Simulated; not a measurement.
**ZnBr2: the band gap under zero-point and thermal motion**

How does the gap of ZnBr2 change when the atoms vibrate? The cell was relaxed beforehand at this level; its volume lies 17.0 % under that of the starting entry.

Calculated with an electronic-structure code; DFT PBEsol, scalar-relativistic, plane waves, PAW; PAW set soft_1.

### Step 1. The structure

It takes space group C2/m (No. 12, monoclinic). Conventional cell: a = 6.437 Å, b = 3.717 Å, c = 6.889 Å, α = 90.00°, β = 107.97°, γ = 90.00°. Zn has 6 Br at 2.60 Å nearest. Nearest to Br lie 3 Zn at 2.60 Å. Farther neighbours and most contacts between anions are not listed.

### Step 2. Tight relaxation

The runs that follow take small differences, which need a base closer to rest than an ordinary relaxation gives.

Input file input.yaml:

```yaml
crystal:
  lattice:
    - [3.2120445141, -1.8587359723, -0.2029031211]
    - [3.2120445141, 1.8587359723, -0.2029031211]
    - [-1.7074832293, 0.0, 6.6740559768]
  atoms:
    - { symbol: Zn, position: [0.0, 0.0, 0.0] }
    - { symbol: Br, position: [0.2593805711, 0.2593805711, 0.7760570691] }
    - { symbol: Br, position: [0.7406194289, 0.7406194289, 0.2239429309] }
kpoints:
  mp_grid: { grid: [8, 8, 4] }
hamiltonian:
  xc: pbesol
  pseudopotentials: { kind: paw, paw: { folder: soft_1 }, xc_functional: pbe }
scf:
  occupations: { method: fixed }
output:
  forces: true
  stress: true
  eigenvalues: true
relax:
  adjacent_minimum: "off"
  f_tol: 0.001
  max_steps: 60
  cell: { stress_tol: 0.01 }
```

Command:

```console
dft run input.yaml --threads 4 --pin off --max-ram 10240MiB --backend cpu --events-out ev --progress --plain --runs-dir out
```

Numbers of over 12 decimals in the logs are rounded to 6 here.

What it wrote:

```text
Engine: dft, aarch64-unknown-linux-gnu
Pseudopotentials: kind: paw
Pseudopotential: Zn, paw, valence charge 12, recommended cutoff 420 eV (normal), soft_1/Zn.paw
Pseudopotential: Br, paw, valence charge 7, recommended cutoff 420 eV (normal), soft_1/Br.paw
Functional definition: PBEsol
  exchange = pbesol_x
  correlation = pbesol_c
Crystal: 3 atoms, lattice volume = 78.405 Å³
Basis set: ecut = 420 eV, 1537 PW (Γ), exchange–correlation on 50×50×96 points (8 copies of the dense FFT grid, shifted against one another)
Bands: 17, of which v1, the nominal top of the filled ones, is band 13 counted from 1 (12 counted from 0)
Symmetry: 4 space group operations
Space group: C2/m (ITA 12), of the structure as read, at distance tolerance 4.3e-5 Å
k-points: 78 of 256
Non-local potential: Zn, projectors of the file, l = 0: 2, l = 1: 2, l = 2: 3, l = 3: 1
Non-local potential: Br, projectors of the file, l = 0: 2, l = 1: 2, l = 2: 2
PAW form: soft (Blöchl's): semilocal exchange-correlation on the pseudo side does not see the compensation charge
PAW frozen core: Zn, regenerated for the run's functional, and the local potential with it (the file was generated under x = pbe(κ = 0.804, μ = 0.219515), c = pbe(β = 0.066725))
PAW frozen core: Br, regenerated for the run's functional, and the local potential with it (the file was generated under x = pbe(κ = 0.804, μ = 0.219515), c = pbe(β = 0.066725))
PAW one-centre angular grid: Zn, 590 points (default); XC on 64 Gauss nodes
PAW one-centre angular grid: Br, 110 points (default); XC on 64 Gauss nodes
Initial density: superposition of atomic densities (chi_scale 0.1, normalization cell, long waves kept (reshape's long-wave potential 0.27 eV rms))
Initial wavefunctions: pseudopotential atomic-orbital guess
Functional: x = pbesol(κ = 0.804, μ = 0.123457), c = pbesol(β = 0.046)
SCF iter   1: F=—  HF=-8757.536867 eV  |F-HF|=—  |Δ(HF+E_count)|=         —  Δρ=6.99e-2  dr2=4.02e0  ethr=3.10e-3  ⟨swp⟩=4.9  Hψ=6414  notcnv=0  defer=141
preconditioner: auto → none  [insulator: Δε(μ)=2.755 eV  Ē_g=12.909 eV  n_scr=16 (ndim 8)  ℏωp=21.4 eV  f_vac=0.081  ε∞_Penn≈3.7]
SCF iter   2: F=—  HF=-8756.835201 eV  |F-HF|=—  |Δ(HF+E_count)|=   7.02e-1  Δρ=3.46e-2  dr2=1.54e0  ethr=3.10e-3  ⟨swp⟩=3.3  Hψ=3369  notcnv=0  defer=140
SCF iter   3: F=—  HF=-8756.322129 eV  |F-HF|=—  |Δ(HF+E_count)|=   5.13e-1  Δρ=1.01e-2  dr2=3.74e-2  ethr=3.10e-3  ⟨swp⟩=2.5  Hψ=3100  notcnv=0  defer=143
SCF iter   4: F=—  HF=-8756.318233 eV  |F-HF|=—  |Δ(HF+E_count)|=   3.90e-3  Δρ=5.21e-3  dr2=1.06e-2  ethr=1.44e-4  ⟨swp⟩=2.0  Hψ=2964  notcnv=0  defer=156
SCF iter   5: F=—  HF=-8756.315943 eV  |F-HF|=—  |Δ(HF+E_count)|=   2.29e-3  Δρ=2.03e-3  dr2=1.90e-3  ethr=4.07e-5  ⟨swp⟩=2.0  Hψ=2338  notcnv=0  defer=156
SCF iter   6: F=—  HF=-8756.316594 eV  |F-HF|=—  |Δ(HF+E_count)|=   6.52e-4  Δρ=4.85e-4  dr2=3.22e-4  ethr=7.29e-6  ⟨swp⟩=2.0  Hψ=2340  notcnv=0  defer=156
SCF iter   7: F=—  HF=-8756.316563 eV  |F-HF|=—  |Δ(HF+E_count)|=   3.10e-5  Δρ=6.53e-4  dr2=1.69e-4  ethr=1.24e-6  ⟨swp⟩=2.0  Hψ=2268  notcnv=0  defer=145
SCF iter   8: F=—  HF=-8756.316506 eV  |F-HF|=—  |Δ(HF+E_count)|=   5.78e-5  Δρ=9.29e-5  dr2=3.44e-6  ethr=6.50e-7  ⟨swp⟩=2.0  Hψ=1722  notcnv=0  defer=2
SCF iter   9: F=—  HF=-8756.316501 eV  |F-HF|=—  |Δ(HF+E_count)|=   4.22e-6  Δρ=8.34e-6  dr2=2.72e-8  ethr=3.85e-10  ⟨swp⟩=5.6  Hψ=8246  notcnv=0
SCF iter  10: F=-8756.316501 eV  HF=-8756.316501 eV  |F-HF|=1.15e-10  |Δ(HF+E_count)|=   9.83e-9  Δρ=1.05e-6  dr2=4.57e-10  ethr=1.04e-10  ⟨swp⟩=2.7  Hψ=4444  notcnv=0
SCF 1 converged in 10 iterations: F = -8756.316501 eV  dr2 = 4.57e-10
  greatest PAW one-centre occupation: 0.990 electrons in one spin orbital (limit 2), on the Zn atom at site 0 (counted from 0), in its partial waves of l = 2
relax step   1: F+E_penalty+E_count = -8756.31650143 eV  Δ(F+E_penalty+E_count) = +0.000e0 eV  max|allowed force component| = 1.996e-3 eV/Å  Δτ_max = 0.0000 Å  P = -0.025 GPa  Ω = 78.405 Å³  (10 SCF iters, dr2 threshold 1.00e-7 eV, accepted)
Crystal: 3 atoms, lattice volume = 78.265 Å³
Basis set: ecut = 420 eV, 1533 PW (Γ), exchange–correlation on 50×50×96 points (8 copies of the dense FFT grid, shifted against one another)
Initial density: handed on by an earlier stage of this run
Initial wavefunctions: those handed on with the density
iter 1 solved again at ethr=1.42e-7 eV; its pass at ethr=3.10e-3 eV (dr2=3.69e-5 eV) is discarded
SCF iter   1: F=—  HF=-8756.316565 eV  |F-HF|=—  |Δ(HF+E_count)|=         —  Δρ=1.43e-4  dr2=4.20e-5  ethr=1.42e-7  ⟨swp⟩=2.0  Hψ=6900  notcnv=0  defer=144
preconditioner: auto → none  [insulator: Δε(μ)=3.201 eV  Ē_g=11.788 eV  n_scr=16 (ndim 8)  ℏωp=21.4 eV  f_vac=0.097  ε∞_Penn≈4.3]
SCF iter   2: F=—  HF=-8756.316555 eV  |F-HF|=—  |Δ(HF+E_count)|=   1.01e-5  Δρ=1.10e-4  dr2=1.78e-5  ethr=1.42e-7  ⟨swp⟩=2.0  Hψ=2184  notcnv=0  defer=1
SCF iter   3: F=—  HF=-8756.316550 eV  |F-HF|=—  |Δ(HF+E_count)|=   5.06e-6  Δρ=3.09e-5  dr2=5.41e-7  ethr=6.86e-8  ⟨swp⟩=2.0  Hψ=2014  notcnv=0
SCF iter   4: F=—  HF=-8756.316548 eV  |F-HF|=—  |Δ(HF+E_count)|=   1.44e-6  Δρ=1.36e-5  dr2=6.44e-8  ethr=2.08e-9  ⟨swp⟩=3.0  Hψ=2744  notcnv=0
SCF iter   5: F=-8756.316548 eV  HF=-8756.316548 eV  |F-HF|=1.19e-9  |Δ(HF+E_count)|=   1.87e-8  Δρ=3.55e-6  dr2=3.60e-9  ethr=1.43e-11  ⟨swp⟩=5.3  Hψ=7833  notcnv=0
SCF 2 converged in 5 iterations: F = -8756.316548 eV  dr2 = 3.60e-9
relax step   2: F+E_penalty+E_count = -8756.31654807 eV  Δ(F+E_penalty+E_count) = -4.664e-5 eV  max|allowed force component| = 5.797e-3 eV/Å  Δτ_max = 0.0027 Å  P = -0.014 GPa  Ω = 78.265 Å³  energy of the carried Pulay correction = +3.998e-5 eV  (5 SCF iters, dr2 threshold 3.72e-9 eV, accepted)
Crystal: 3 atoms, lattice volume = 78.272 Å³
iter 1 solved again at ethr=7.37e-9 eV; its pass at ethr=3.10e-3 eV (dr2=1.92e-6 eV) is discarded
SCF iter   1: F=—  HF=-8756.316559 eV  |F-HF|=—  |Δ(HF+E_count)|=         —  Δρ=3.53e-5  dr2=2.03e-6  ethr=7.37e-9  ⟨swp⟩=2.8  Hψ=7002  notcnv=0  defer=1
preconditioner: auto → none  [insulator: Δε(μ)=3.205 eV  Ē_g=11.787 eV  n_scr=16 (ndim 8)  ℏωp=21.4 eV  f_vac=0.097  ε∞_Penn≈4.3]
SCF iter   2: F=—  HF=-8756.316554 eV  |F-HF|=—  |Δ(HF+E_count)|=   4.58e-6  Δρ=1.97e-5  dr2=6.93e-7  ethr=7.37e-9  ⟨swp⟩=2.7  Hψ=2157  notcnv=0  defer=1
SCF iter   3: F=—  HF=-8756.316554 eV  |F-HF|=—  |Δ(HF+E_count)|=   1.75e-7  Δρ=9.90e-6  dr2=5.68e-8  ethr=2.66e-9  ⟨swp⟩=2.6  Hψ=2077  notcnv=0  defer=1
SCF iter   4: F=—  HF=-8756.316554 eV  |F-HF|=—  |Δ(HF+E_count)|=   9.02e-9  Δρ=3.52e-6  dr2=5.98e-9  ethr=2.18e-10  ⟨swp⟩=2.4  Hψ=2406  notcnv=0  defer=1
SCF iter   5: F=-8756.316554 eV  HF=-8756.316554 eV  |F-HF|=4.55e-11  |Δ(HF+E_count)|=   2.11e-9  Δρ=9.26e-7  dr2=3.09e-10  ethr=2.13e-11  ⟨swp⟩=6.3  Hψ=6712  notcnv=0
SCF 3 converged in 5 iterations: F = -8756.316554 eV  dr2 = 3.09e-10
relax step   3: F+E_penalty+E_count = -8756.31655400 eV  Δ(F+E_penalty+E_count) = -5.939e-6 eV  max|allowed force component| = 5.018e-4 eV/Å  Δτ_max = 0.0008 Å  P = +0.002 GPa  Ω = 78.272 Å³  energy of the carried Pulay correction = +3.794e-5 eV  (5 SCF iters, dr2 threshold 5.55e-9 eV, accepted)
[...]
relax step   4: F+E_penalty+E_count = -8756.31658225 eV  Δ(F+E_penalty+E_count) = -2.825e-5 eV  max|allowed force component| = 3.166e-4 eV/Å  Δτ_max = 0.0020 Å  P = -0.000 GPa  Ω = 78.198 Å³  energy of the carried Pulay correction = +5.900e-5 eV  (6 SCF iters, dr2 threshold 2.60e-10 eV, accepted)
[...]
relax step   5: F+E_penalty+E_count = -8756.31661395 eV  Δ(F+E_penalty+E_count) = -3.170e-5 eV  max|allowed force component| = 2.937e-4 eV/Å  Δτ_max = 0.0026 Å  P = -0.000 GPa  Ω = 78.098 Å³  energy of the carried Pulay correction = +8.766e-5 eV  (8 SCF iters, accepted)
Initial wavefunctions: pseudopotential atomic-orbital guess (no wavefunctions were taken with the density)
iter 1 solved again at ethr=2.28e-6 eV; its pass at ethr=3.10e-3 eV (dr2=5.94e-4 eV) is discarded
SCF iter   1: F=—  HF=-8756.316534 eV  |F-HF|=—  |Δ(HF+E_count)|=         —  Δρ=9.69e-6  dr2=2.48e-8  ethr=2.28e-6  ⟨swp⟩=3.0  Hψ=9958  notcnv=0  defer=156
eigensolver tolerance schedule: the retry pair's looser diagonalisation over-reported the residual by 23913.84 of it (diagonalisation noise at an unbounded share of the residual, at the tolerance the schedule requests for it); recorded, not acted on — ethr = c·dr2/N_el stays at c = 1.0e-1
preconditioner: auto → none  [insulator: Δε(μ)=3.202 eV  Ē_g=11.788 eV  n_scr=16 (ndim 8)  ℏωp=21.4 eV  f_vac=0.094  ε∞_Penn≈4.3]
SCF iter   2: F=—  HF=-8756.316530 eV  |F-HF|=—  |Δ(HF+E_count)|=   4.19e-6  Δρ=1.13e-5  dr2=4.28e-8  ethr=9.55e-11  ⟨swp⟩=3.7  Hψ=3300  notcnv=0  defer=99
SCF iter   3: F=—  HF=-8756.316530 eV  |F-HF|=—  |Δ(HF+E_count)|=   1.39e-9  Δρ=2.20e-6  dr2=4.16e-9  ethr=9.55e-11  ⟨swp⟩=2.0  Hψ=2184  notcnv=0  defer=99
SCF iter   4: F=—  HF=-8756.316530 eV  |F-HF|=—  |Δ(HF+E_count)|=   3.27e-9  Δρ=6.75e-7  dr2=4.74e-10  ethr=1.60e-11  ⟨swp⟩=2.0  Hψ=2184  notcnv=0  defer=99
SCF iter   5: F=—  HF=-8756.316530 eV  |F-HF|=—  |Δ(HF+E_count)|=  1.35e-10  Δρ=2.44e-7  dr2=3.82e-11  ethr=1.82e-12  ⟨swp⟩=2.1  Hψ=2046  notcnv=0  defer=99
SCF iter   6: F=—  HF=-8756.316530 eV  |F-HF|=—  |Δ(HF+E_count)|=  1.27e-11  Δρ=9.94e-8  dr2=1.17e-11  ethr=1.00e-12  ⟨swp⟩=2.0  Hψ=2184  notcnv=0  defer=99
SCF iter   7: F=-8756.316530 eV  HF=-8756.316530 eV  |F-HF|=1.82e-12  |Δ(HF+E_count)|=    0.00e0  Δρ=2.73e-8  dr2=3.74e-13  ethr=1.00e-12  ⟨swp⟩=8.1  Hψ=7935  notcnv=0
SCF 6 converged in 7 iterations: F = -8756.316530 eV  dr2 = 3.74e-13
relax step   6: F+E_penalty+E_count = -8756.31652953 eV  Δ(F+E_penalty+E_count) = +8.443e-5 eV  max|allowed force component| = 2.989e-4 eV/Å  Δτ_max = 0.0000 Å  P = -0.000 GPa  Ω = 78.098 Å³  stress off target by 2.25e-3 GPa  SCF on the basis re-selected at this cell (its energy is not comparable with the rows above)  (7 SCF iters)
basis re-selected at this cell: Δ(F+E_penalty+E_count) = +8.443e-5 eV, ΔP = +0.000 GPa vs the last step (what re-selecting the basis moved, of the pressure what is left beyond the Pulay correction that the steps carried, after the strain that the cell walked since its last selection, with what the two solves' SCF thresholds leave and, on support functions, any second-order correction that the steps lacked; it is no m [...]
SCF converged after 7 iterations
Free energy (F): -8756.316530 eV
Harris-Foulkes:  -8756.316530 eV  (|F-HF|=1.82e-12)
Internal energy: -8756.316530 eV  (E = F + TS)
E sigma→0 (E₀):  -8756.316530 eV
Fermi energy:    3.247337 eV
--- Per-component energies (eV) ---
  E_band       = -46.793186
  E_kinetic    = 409.404445
  E_local      = -3097.628705  (includes V_loc(G=0)·N_el)
  E_nonlocal   = 929.061708
  E_hartree    = 1206.988148
  E_xc         = -466.376707
  E_vxc        = -267.961621  (∫ρ·V_xc dr)
  E_paw        = -6400.142784  (= ΣΔE_a)
  E_vpaw       = -433.645048  (= ΣTr[D̂ρ^β])
  E_aug_tail   = -0.000259  (compensation charges beyond the density's cutoff)
  E_ewald      = -1338.604272
  E_core_change = 0.981898  (= ΣΔE_core)
  E_smearing   = -0.000000  (= −TS)
  E_closure    = -0.000000  (closes the sum)
  Σ components = -8756.316530   (vs F -8756.316530, Δ=0.00e0)
--- Forces (eV/Å), atoms counted from 1 ---
  atom   1  Zn     0.00000000     0.00000000     0.00000000
  atom   2  Br    -0.00029888     0.00000000     0.00005795
  atom   3  Br     0.00029888    -0.00000000    -0.00005795
  max |Σ_I F_I| component: 6.78e-21 eV/Å
--- Stress (GPa, compression-positive) ---
       -0.001807       0.000000       0.001069
        0.000000       0.000203      -0.000000
        0.001069      -0.000000       0.000334
  P = ⅓ Tr σ = -0.0004 GPa (-0.004 kbar)
--- Band table (eV; the first three rows and the last of 78) ---
  k-point 0: bands = [... 9 lower, 2.9117, 2.9118, 3.1720, 3.1721, 6.4609, 8.6454, 11.0866, 11.0884]
  k-point 1: bands = [... 9 lower, 2.8851, 2.8856, 3.1961, 3.1966, 6.9884, 8.6572, 11.1327, 11.1342]
  k-point 2: bands = [... 9 lower, 2.8622, 2.8629, 3.2167, 3.2174, 7.4995, 8.6467, 11.1813, 11.1826]
  k-point 77: bands = [... 9 lower, 1.3441, 1.6015, 2.4490, 2.9383, 6.9293, 9.6629, 11.3414, 11.4666]
--- Relaxed structure (5 steps of the walk, 5 accepted, 1 SCFs on fresh bases) ---
  F+E_penalty+E_count = -8756.31652953 eV   max|allowed force component| = 2.989e-4 eV/Å   (the final SCF, on the basis selected at the relaxed cell)
  cell:  # Å, volume = 78.0980 Å³
    - [3.211125, -1.857682, -0.207111]
    - [3.211125, 1.857682, -0.207111]
    - [-1.716828, -3.8282488689941716e-18, 6.656815]
  atoms:
    - { symbol: Zn, position: [0, 0, 0] }
    - { symbol: Br, position: [0.258567, 0.258567, 0.775250] }
    - { symbol: Br, position: [0.741433, 0.741433, 0.224750] }
```

Run time: 11 s. Hardware: 4 threads of Arm Neoverse V1, shared host; peak memory 0.43 GiB.

Step by step:

```
step  energy less that of the first step (eV)  largest force component (eV/Å)  pressure (GPa)  volume (Å³)
   1                                   0.0000                          0.0020           -0.03        78.40
   2                                   0.0000                          0.0058           -0.01        78.26
   3                                  -0.0001                          0.0005            0.00        78.27
   4                                  -0.0001                          0.0003            0.00        78.20
   5                                  -0.0001                          0.0003            0.00        78.10
  6*                                   0.0000                          0.0003            0.00        78.10
```

Relaxation steps marked * repeat the geometry before them on a plane-wave basis chosen anew for their cell, so energy and pressure can jump there.

The run keeps the 4 symmetry operations that it works with, so distortions that break them were not tested.

```
     cell as run  before   after  change
           a (Å)   3.717   3.716  -0.0 %
           b (Å)   3.717   3.716  -0.0 %
           c (Å)   6.889   6.875  -0.2 %
           α (°)  105.49  105.65  +0.2 %
           β (°)  105.49  105.65  +0.2 %
           γ (°)   60.02   60.00  -0.0 %
volume (Å³/atom)   26.13   26.03  -0.4 %
```

The relaxed structure:

```cif
data_structure
_symmetry_space_group_name_H-M 'P 1'
_symmetry_Int_Tables_number 1
_cell_length_a 3.7155
_cell_length_b 3.7155
_cell_length_c 6.8746
_cell_angle_alpha 105.653
_cell_angle_beta 105.653
_cell_angle_gamma 59.997
_cell_volume 78.10
loop_
_atom_site_label
_atom_site_type_symbol
_atom_site_fract_x
_atom_site_fract_y
_atom_site_fract_z
_atom_site_occupancy
Zn1 Zn 0.00000 0.00000 0.00000 1
Br2 Br 0.25857 0.25857 0.77525 1
Br3 Br 0.74143 0.74143 0.22475 1
```

This step gave:

| Item | Value |
| --- | --- |
| free energy | -8756.3165 eV |
| pressure | -4.24e-4 GPa |
| energy per atom | -2918.7722 eV |
| volume per atom | 26.03 Å³/atom |
| VBM k | 0.125, 0.125, 0.25 |
| CBM k | -0.5, -0.5, 0 |
| gap on the ground-state mesh | 3.202 eV |
| direct gap on the ground-state mesh | 3.289 eV |

The cell shrank by 0.4 % in volume. From the first step to the last the energy fell by 0.000 eV, across changes of basis, and the largest move was 0.006 Å (Br2 and 1 other atom alike).

[end of part 1 of 6]

[Launcher and loader lines and one remark on files are left out of these logs.]

[Logs are printed without paths, hosts, clocks, repeated set-up lines and the standing remarks that a program may print on its own settings, such as how far it seeks lower states.]

[Hosts, paths, dates, database ids (printed as entryN), source tags and the programs' standing remarks are cut or masked in the printed files.]
